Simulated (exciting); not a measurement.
## In2O3: the O K edge from the Bethe–Salpeter equation

How far do the exchange and direct terms reshape the O K edge of In2O3?

Main program and level: exciting sodium; X-ray absorption, core-level Bethe-Salpeter equation, exchange and statically screened direct term, Tamm-Dancoff, all-electron LAPW+lo LDA.

Most raw output is cut from this account.

### 1. The structure

Symmetry: R-3c, No. 167, trigonal system. The conventional cell has a = 5.487 Å, b = 5.487 Å, c = 14.510 Å, α = 90.00°, β = 90.00°, γ = 120.00°. Nearest to In lie 6 O at 2.12 to 2.26 Å. Nearest to O lie 4 In at 2.12 to 2.26 Å. Farther neighbours and most contacts between anions are not listed.

As a file:

```cif
data_structure
_symmetry_space_group_name_H-M 'R-3c:H'
_symmetry_Int_Tables_number 167
_cell_length_a 5.4870
_cell_length_b 5.4870
_cell_length_c 14.5100
_cell_angle_alpha 90.000
_cell_angle_beta 90.000
_cell_angle_gamma 120.000
_cell_volume 378.33
loop_
_atom_site_label
_atom_site_type_symbol
_atom_site_symmetry_multiplicity
_atom_site_Wyckoff_symbol
_atom_site_fract_x
_atom_site_fract_y
_atom_site_fract_z
_atom_site_occupancy
In1 In 12 c 0.66667 0.33333 0.19064 1
O1 O 18 e 0.96467 0.63133 0.08333 1
```

Differences between curves are given as r.m.s. difference over r.m.s. height.

### 2. Ground state

The species files are the program's own, with muffin-tin radii set in the input.

Input file input.xml:

```
<input>
  <title>In2O3</title>
  <structure speciespath="." autormt="false" epslat="1.0e-5">
    <crystal>
      <basevect>5.1844636220 2.9932514677 9.1399753545</basevect>
      <basevect>-5.1844636220 2.9932514677 9.1399753545</basevect>
      <basevect>0.0000000000 -5.9865029354 9.1399753545</basevect>
    </crystal>
    <species speciesfile="In.xml" rmt="2.240">
      <atom coord="0.8573100000 0.8573100000 0.8573100000"/>
      <atom coord="0.6426900000 0.6426900000 0.6426900000"/>
      <atom coord="0.1426900000 0.1426900000 0.1426900000"/>
      <atom coord="0.3573100000 0.3573100000 0.3573100000"/>
    </species>
    <species speciesfile="O.xml" rmt="1.639">
      <atom coord="0.0480000000 0.7500000000 0.4520000000"/>
      <atom coord="0.7500000000 0.4520000000 0.0480000000"/>
      <atom coord="0.4520000000 0.0480000000 0.7500000000"/>
      <atom coord="0.9520000000 0.2500000000 0.5480000000"/>
      <atom coord="0.2500000000 0.5480000000 0.9520000000"/>
      <atom coord="0.5480000000 0.9520000000 0.2500000000"/>
    </species>
  </structure>
  <groundstate do="fromscratch" xctype="LDA_PW" ngridk="3 3 3" rgkmax="6.5" gmaxvr="14" nempty="8" swidth="0.001" maxscl="100" epsengy="1e-5"/>
</input>
```

Command:

```sh
$ OMP_NUM_THREADS=1 mpirun -n 2 exciting
```

It took 2.6 min on 2 MPI ranks of Arm Neoverse V1, shared host.

The mesh shows a gap of 1.18 eV. Core levels (Dirac, from the valence top):

```csv
atom,level,energy (eV)
In,2s1/2,-4140.8
In,2p1/2,-3863.3
In,2p3/2,-3652.7
In,3s1/2,-779.5
In,3p1/2,-667.4
In,3p3/2,-629.3
In,3d3/2,-430.2
In,3d5/2,-422.4
In,4s1/2,-112.3
O,1s1/2,-500.1
```

### 3. A richer basis for the empty states

Each species file gets more local orbitals, built from u and its energy derivative at 0.15 Ha and u at 0.9 Ha.

input.xml is that of step 2.

Input file SPECIES.xml, added lines:

```
<lo l="L">  <!-- L = 0, 1, 2 -->
  <wf matchingOrder="0" trialEnergy="0.1500" searchE="false"/>
  <wf matchingOrder="1" trialEnergy="0.1500" searchE="false"/>
  <wf matchingOrder="0" trialEnergy="0.9000" searchE="false"/>
</lo>
```

Command:

```sh
$ OMP_NUM_THREADS=1 mpirun -n 2 exciting
```

Elapsed: 2.8 min, on 2 MPI ranks.

Against the first ground state the total energy moves by -5 meV an atom and the gap by -0.01 eV.

### 4. Screening, kernels and BSE for O atom 5

The absorber has 2 In at 2.12 Å and 2 In at 2.26 Å (4-fold, site symmetry 2).

input.xml: that of step 3 with these lines changed.

```diff
@@ -23,3 +23,20 @@
   </structure>
-  <groundstate do="fromscratch" xctype="LDA_PW" ngridk="3 3 3" rgkmax="6.5" gmaxvr="14" nempty="8" swidth="0.001" maxscl="100" epsengy="1e-5"/>
+  <groundstate do="skip" xctype="LDA_PW" ngridk="3 3 3" rgkmax="6.5" gmaxvr="14" nempty="8" swidth="0.001" maxscl="100" epsengy="1e-5"/>
+  <xs xstype="BSE" ngridk="3 3 3" ngridq="3 3 3" vkloff="0.097 0.273 0.493" rgkmax="6.5" nempty="46" gqmax="3" lmaxapwwf="5" lmaxemat="2" broad="0.01654" tevout="true">
+    <energywindow intv="17.977 19.594" points="439"/>
+    <screening screentype="full" nempty="76"/>
+    <BSE xas="true" xasspecies="2" xasatom="1" xasedge="K" bsetype="singlet" nstlxas="1 42"/>
+    <qpointset>
+      <qpoint>0 0 0</qpoint>
+    </qpointset>
+    <plan>
+      <doonly task="xsgeneigvec"/>
+      <doonly task="writepmatxs"/>
+      <doonly task="scrgeneigvec"/>
+      <doonly task="scrwritepmat"/>
+      <doonly task="screen"/>
+      <doonly task="scrcoulint"/>
+      <doonly task="exccoulint"/>
+    </plan>
+  </xs>
 </input>
```

Input file input.xml for the last start (plan only):

```
  <plan>
    <doonly task="bse"/>
  </plan>
```

Command:

```sh
$ OMP_NUM_THREADS=1 mpirun -n 2 exciting
$ OMP_NUM_THREADS=2 exciting
```

Run time: 38 min. Hardware: 2 MPI ranks.

Wall time by task: xsgeneigvec 47 s, writepmatxs 16 s, scrgeneigvec 48 s, scrwritepmat 14 s, screen 9.8 min, scrcoulint 11 min, exccoulint 15 min, bse 16 s.

The O K spectrum of O atom 5 (energy from the Kohn–Sham onset, core level to the lowest empty state found on the meshes used, 501.17 eV; the ground-state mesh sets it, and the shifted mesh has its lowest transition 0.69 eV above it; Im ε scaled to the maximum of the singlet run; cut below the end of the band set):

```csv
E (eV),isotropic,ε ⊥ c,ε ∥ c
-2.5,0.02,0.02,0.02
-2.0,0.02,0.03,0.02
-1.5,0.03,0.03,0.03
-1.0,0.04,0.04,0.03
-0.5,0.05,0.06,0.05
0.0,0.09,0.09,0.08
0.5,0.14,0.15,0.12
1.0,0.25,0.27,0.21
1.5,0.38,0.41,0.31
2.0,0.64,0.69,0.53
2.5,0.88,0.96,0.70
3.0,0.99,1.08,0.83
3.5,0.80,0.84,0.73
4.0,0.54,0.58,0.47
4.5,0.40,0.42,0.34
5.0,0.35,0.36,0.33
5.5,0.43,0.40,0.49
6.0,0.50,0.46,0.58
6.5,0.59,0.56,0.64
7.0,0.63,0.61,0.68
7.5,0.63,0.60,0.69
8.0,0.59,0.56,0.65
8.5,0.44,0.41,0.50
9.0,0.36,0.33,0.42
9.5,0.31,0.28,0.39
10.0,0.29,0.26,0.37
10.5,0.24,0.23,0.27
11.0,0.19,0.20,0.18
11.5,0.17,0.19,0.15
12.0,0.19,0.20,0.17
12.5,0.17,0.18,0.15
13.0,0.16,0.17,0.12
13.5,0.15,0.17,0.11
14.0,0.15,0.17,0.10
14.5,0.13,0.15,0.10
15.0,0.10,0.11,0.09
15.5,0.08,0.08,0.08
16.0,0.08,0.08,0.08
16.5,0.08,0.08,0.09
17.0,0.10,0.10,0.11
17.5,0.12,0.11,0.12
18.0,0.11,0.11,0.11
18.5,0.11,0.11,0.12
19.0,0.13,0.13,0.13
19.5,0.13,0.12,0.13
20.0,0.12,0.12,0.13
20.5,0.12,0.12,0.12
21.0,0.12,0.12,0.12
```

Maxima (height): 2.9 eV (1.00), 7.2 eV (0.64) and 12.1 eV (0.19).

The Hamiltonian has 2268 rows. The lowest groups of eigenvalues and the brightest ones, on the scale above (the program counts from the shifted mesh's onset, 0.69 eV higher). Core spinors bring spin-forbidden partners, so dark means forbidden by spin or by symmetry, and the shifted mesh splits states that symmetry would keep together:

```csv
energy (eV),states within 10 meV,relative strength
0.182,2,0.085
0.841,2,0.17
1.030,2,0.30
1.212,2,0.29
1.555,2,0.21
1.858,2,0.27
1.880,1,0.83
2.221,2,0.56
2.614,2,0.75
2.661,2,0.58
2.821,1,0.87
2.966,2,0.58
3.021,1,1.00
```

### 5. Independent particles

input.xml: that of step 4 with these lines changed.

```diff
@@ -27,3 +27,3 @@
     <screening screentype="full" nempty="76"/>
-    <BSE xas="true" xasspecies="2" xasatom="1" xasedge="K" bsetype="singlet" nstlxas="1 42"/>
+    <BSE xas="true" xasspecies="2" xasatom="1" xasedge="K" bsetype="IP" nstlxas="1 42"/>
     <qpointset>
@@ -32,9 +32,3 @@
     <plan>
-      <doonly task="xsgeneigvec"/>
-      <doonly task="writepmatxs"/>
-      <doonly task="scrgeneigvec"/>
-      <doonly task="scrwritepmat"/>
-      <doonly task="screen"/>
-      <doonly task="scrcoulint"/>
-      <doonly task="exccoulint"/>
+      <doonly task="bse"/>
     </plan>
```

Command:

```sh
$ OMP_NUM_THREADS=2 exciting
```

Elapsed: 3 s, on 2 threads.

Maxima (height): 4.8 eV (0.62), 9.1 eV (0.76) and 19.8 eV (0.17). Against the singlet run the r.m.s. difference is 69 %. Moving the earlier curve by +2.0 eV leaves 32 %. The highest maximum lies at 9.1 eV (0.76), against 2.9 eV (1.00).

### 6. Exchange alone

input.xml: that of step 5 with these lines changed.

```diff
@@ -27,3 +27,3 @@
     <screening screentype="full" nempty="76"/>
-    <BSE xas="true" xasspecies="2" xasatom="1" xasedge="K" bsetype="IP" nstlxas="1 42"/>
+    <BSE xas="true" xasspecies="2" xasatom="1" xasedge="K" bsetype="RPA" nstlxas="1 42"/>
     <qpointset>
```

Command:

```sh
$ OMP_NUM_THREADS=2 exciting
```

It took 16 s on 2 threads.

Maxima (height): 4.8 eV (0.60), 9.2 eV (0.75) and 19.8 eV (0.17). The spectrum differs from the independent-particle run by 3 % r.m.s.

### 7. Direct term alone

input.xml: that of step 6 with these lines changed.

```diff
@@ -27,3 +27,3 @@
     <screening screentype="full" nempty="76"/>
-    <BSE xas="true" xasspecies="2" xasatom="1" xasedge="K" bsetype="RPA" nstlxas="1 42"/>
+    <BSE xas="true" xasspecies="2" xasatom="1" xasedge="K" bsetype="triplet" nstlxas="1 42"/>
     <qpointset>
```

Command:

```sh
$ OMP_NUM_THREADS=2 exciting
```

Wall time 15 s (2 threads).

Maxima (height): 2.8 eV (1.02) and 7.2 eV (0.63). The spectrum differs from the singlet run by 4 % r.m.s.

### 8. A changed run

In this try the input is made faulty on purpose, to show what that does.

input.xml: that of step 7 with these lines changed.

```diff
@@ -24,6 +24,6 @@
   <groundstate do="skip" xctype="LDA_PW" ngridk="3 3 3" rgkmax="6.5" gmaxvr="14" nempty="8" swidth="0.001" maxscl="100" epsengy="1e-5"/>
-  <xs xstype="BSE" ngridk="3 3 3" ngridq="3 3 3" vkloff="0.097 0.273 0.493" rgkmax="6.5" nempty="46" gqmax="3" lmaxapwwf="5" lmaxemat="2" broad="0.01654" tevout="true">
+  <xs xstype="BSE" ngridk="3 3 3" ngridq="3 3 3" vkloff="0.097 0.273 0.493" rgkmax="6.5" nempty="7" gqmax="3" lmaxapwwf="5" lmaxemat="2" broad="0.01654" tevout="true">
     <energywindow intv="17.977 19.594" points="439"/>
     <screening screentype="full" nempty="76"/>
-    <BSE xas="true" xasspecies="2" xasatom="1" xasedge="K" bsetype="triplet" nstlxas="1 42"/>
+    <BSE xas="true" xasspecies="2" xasatom="1" xasedge="K" bsetype="singlet" nstlxas="1 3"/>
     <qpointset>
@@ -32,3 +32,5 @@
     <plan>
-      <doonly task="bse"/>
+      <doonly task="writepmatxs"/>
+      <doonly task="scrcoulint"/>
+      <doonly task="exccoulint"/>
     </plan>
```

Input file input.xml for the last start (plan only):

```
  <plan>
    <doonly task="bse"/>
  </plan>
```

Command:

```sh
$ OMP_NUM_THREADS=1 mpirun -n 2 exciting
$ OMP_NUM_THREADS=2 exciting
```

Run time: 3.8 min. Hardware: 2 MPI ranks.

The input has a fault: far too few conduction bands in the BSE. The spectrum differs from the singlet run by 80 % r.m.s. The highest maximum lies at 3.2 eV (0.38), against 2.9 eV (1.00). Transitions to the missing bands are absent and can't mix into the lines that are left.

```csv
E (eV),first run,this run
-2.0,0.02,0.01
-1.0,0.04,0.01
0.0,0.09,0.03
1.0,0.25,0.10
2.0,0.64,0.22
3.0,0.99,0.37
4.0,0.54,0.24
5.0,0.35,0.07
6.0,0.50,0.02
7.0,0.63,0.01
8.0,0.59,0.01
9.0,0.36,0.00
10.0,0.29,0.00
11.0,0.19,0.00
12.0,0.19,0.00
13.0,0.16,0.00
14.0,0.15,0.00
15.0,0.10,0.00
16.0,0.08,0.00
17.0,0.10,0.00
18.0,0.11,0.00
19.0,0.13,0.00
20.0,0.12,0.00
21.0,0.12,0.00
```

### 9. Another input

input.xml: that of step 8 with these lines changed.

```diff
@@ -24,6 +24,6 @@
   <groundstate do="skip" xctype="LDA_PW" ngridk="3 3 3" rgkmax="6.5" gmaxvr="14" nempty="8" swidth="0.001" maxscl="100" epsengy="1e-5"/>
-  <xs xstype="BSE" ngridk="3 3 3" ngridq="3 3 3" vkloff="0.097 0.273 0.493" rgkmax="6.5" nempty="7" gqmax="3" lmaxapwwf="5" lmaxemat="2" broad="0.01654" tevout="true">
+  <xs xstype="BSE" ngridk="2 2 2" ngridq="2 2 2" vkloff="0 0 0" rgkmax="6.5" nempty="46" gqmax="3" lmaxapwwf="5" lmaxemat="2" broad="0.01654" tevout="true">
     <energywindow intv="17.977 19.594" points="439"/>
     <screening screentype="full" nempty="76"/>
-    <BSE xas="true" xasspecies="2" xasatom="1" xasedge="K" bsetype="singlet" nstlxas="1 3"/>
+    <BSE xas="true" xasspecies="2" xasatom="1" xasedge="K" bsetype="singlet" nstlxas="1 42"/>
     <qpointset>
@@ -32,3 +32,7 @@
     <plan>
+      <doonly task="xsgeneigvec"/>
       <doonly task="writepmatxs"/>
+      <doonly task="scrgeneigvec"/>
+      <doonly task="scrwritepmat"/>
+      <doonly task="screen"/>
       <doonly task="scrcoulint"/>
```

Input file input.xml for the last start (plan only):

```
  <plan>
    <doonly task="bse"/>
  </plan>
```

It took 8.7 min on 2 MPI ranks.

Wall time by task: xsgeneigvec 16 s, writepmatxs 8.7 s, scrgeneigvec 15 s, scrwritepmat 8.4 s, screen 2.1 min, scrcoulint 79 s, exccoulint 4.4 min, bse 1.6 s.

The input has a fault: a coarse mesh through the zone centre samples only symmetric points. In all it changes the k mesh from 3×3×3 to 2×2×2 and mesh offset from shifted to 0 0 0. The spectrum differs from the singlet run by 20 % r.m.s. The highest maximum lies at 2.8 eV (1.32), against 2.9 eV (1.00). The first bright state moves from 0.18 to 2.48 eV. The lowest bare transition of this run lies at 0.00 eV, against 0.69. A coarse mesh samples few band energies, and it inflates the long-range part of the attraction. Symmetric points repeat the same band energies.

```csv
E (eV),first run,this run
-2.0,0.02,0.02
-1.0,0.04,0.03
0.0,0.09,0.05
1.0,0.25,0.11
2.0,0.64,0.40
3.0,0.99,1.21
4.0,0.54,0.53
5.0,0.35,0.42
6.0,0.50,0.51
7.0,0.63,0.54
8.0,0.59,0.64
9.0,0.36,0.40
10.0,0.29,0.34
11.0,0.19,0.21
12.0,0.19,0.22
13.0,0.16,0.15
14.0,0.15,0.15
15.0,0.10,0.10
16.0,0.08,0.10
17.0,0.10,0.12
18.0,0.11,0.07
19.0,0.13,0.13
20.0,0.12,0.12
21.0,0.12,0.11
```

### 10. From independent particles to the full kernel

```csv
level,curve passes 0.15 (eV),highest maximum (eV),its height
IP,2.6,9.1,0.76
RPA,2.7,9.2,0.75
direct only,0.5,2.8,1.02
singlet,0.6,2.9,1.00
```

```csv
E (eV),IP,RPA,direct only,singlet
-2.0,0.01,0.01,0.03,0.02
-1.0,0.01,0.01,0.04,0.04
0.0,0.02,0.02,0.09,0.09
1.0,0.05,0.04,0.27,0.25
2.0,0.09,0.09,0.70,0.64
3.0,0.20,0.19,1.01,0.99
4.0,0.42,0.39,0.53,0.54
5.0,0.58,0.57,0.35,0.35
6.0,0.34,0.34,0.51,0.50
7.0,0.35,0.34,0.63,0.63
8.0,0.48,0.47,0.57,0.59
9.0,0.75,0.74,0.34,0.36
10.0,0.61,0.62,0.28,0.29
11.0,0.55,0.57,0.19,0.19
12.0,0.32,0.33,0.18,0.19
13.0,0.30,0.31,0.15,0.16
14.0,0.25,0.25,0.14,0.15
15.0,0.23,0.24,0.10,0.10
16.0,0.14,0.14,0.07,0.08
17.0,0.11,0.11,0.10,0.10
18.0,0.14,0.15,0.11,0.11
19.0,0.14,0.14,0.13,0.13
20.0,0.17,0.17,0.12,0.12
21.0,0.16,0.16,0.12,0.12
```

### 11. Outcome

- absorber and edge: O K, atom 5
- surroundings: 2 In at 2.12 Å and 2 In at 2.26 Å (4-fold, site symmetry 2)
- first bright state: 0.18 eV from the Kohn–Sham onset, on this mesh
- highest maximum: 2.9 eV
- cost of the BSE run: 38 min on 2 MPI ranks of Arm Neoverse V1, shared host; the last task ran on as many threads

In words: Is a core exciton bound? Undecided on this mesh: the first bright state (over 5 % of the brightest) lies at 0.18 eV from the Kohn–Sham onset and at -0.51 eV from the lowest bare transition of its own mesh. Exchange alone changes the independent-particle spectrum by 3 % r.m.s. Leaving exchange out of the full kernel changes the spectrum by 4 % r.m.s. A mesh of 27 points doesn't converge binding energies, and fine structure above the first lines is partly noise of the mesh. Exchange and the short-range direct term aren't converged in the kernel cutoff. The zero comes from the unshifted 3×3×3 ground-state mesh; it is exact only where the band minimum lies on that mesh. The Kohn–Sham onset, 501 eV, is no photon energy: the scale needs a rigid shift. Bands and screening come from semilocal DFT, whose small gap overscreens. Vibrations and energy-dependent lifetimes are left out. The structure is a published determination, not relaxed.

[Logs are printed without paths, hosts, clocks, repeated set-up lines and the standing remarks that a program may print on its own settings, such as how far it seeks lower states.]

[Hosts, paths, dates, database ids (printed as entryN), source tags and the programs' standing remarks are cut or masked in the printed files.]
